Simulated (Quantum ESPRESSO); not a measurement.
# Calculated records

**Cu (Fm-3m): coupling and resistivity with EPW**

The structure is cubic, space group Fm-3m (No. 225). The conventional cell has a = 3.609 Å, b = 3.609 Å, c = 3.609 Å, α = 90.00°, β = 90.00°, γ = 90.00°. Nearest to Cu lie 12 Cu at 2.55 Å.

```
Cu
1.0
     0.00000    1.80444    1.80444
     1.80444    0.00000    1.80444
     1.80444    1.80444    0.00000
Cu
1
Cartesian
  0.0000 0.0000 0.0000
```

| Item | Value |
| --- | --- |
| method | DFT PBE, scalar-relativistic, plane waves, SG15 1.2 norm-conserving pseudopotentials |
| program | Quantum ESPRESSO 7.5 |
| settings of one run | cutoff 1020.4 eV, cold occupations, smearing width 0.2721 eV, n Wannier 9, projections Cu: s;p;d, frozen window top 2.5 eV over the Fermi level, coarse k mesh 8×8×8, 4×4×4 q-mesh, 12×12×12 k-mesh, fine q mesh 16×16×16, fine mesh 32×32×32, delta width 0 eV; 0 is adaptive, window 0.32 eV, temperatures (150, 200, 273, 300, 400, 500) K |
| cost | 15 runs, 1.7 h in all on 8 MPI ranks of Arm Neoverse N1, shared host (the runs of this entry) |
| notes | N(E_F) runs from 0.14 to 0.15 states/eV a spin over these sums; λ is quoted for fine k 32×32×32, q 16×16×16, width 0.1 eV, and it is not converged. Between 150 and 500 K the resistivity rises by a factor of 2.98, against 3.33 for a straight line through the origin; phonon scattering should fall faster than that line on cooling, so the temperature dependence is not converged. The q mesh of ph.x (4×4×4), the k mesh and smearing of the ground state (12×12×12) and EPW’s coarse k mesh (8×8×8) were not varied. Only scattering by harmonic phonons counts; impurities, grain boundaries and thermal expansion are left out, and μ* is typed. |
| Wannier functions, band error | 9 functions; 11 meV r.m.s. |
| coupling constant λ, fine k 32×32×32, q 16×16×16, width 0.1 eV, window 0.41 eV | 0.151 |
| ħω_log | 17.0 meV |
| Tc at μ* = 0.13, Allen–Dynes | under 1 mK |
| resistivity at 300 K, 24×24×24 | 2.08 μΩ cm |
| resistivity at 300 K, 32×32×32 | 2.02 μΩ cm |

[The logs of pw.x and epw.x are selected lines.]

[Logs are printed without paths, hosts, clocks, repeated set-up lines and the standing remarks that a program may print on its own settings, such as how far it seeks lower states.]

[Hosts, paths, dates, database ids (printed as entryN), source tags and the programs' standing remarks are cut or masked in the printed files.]
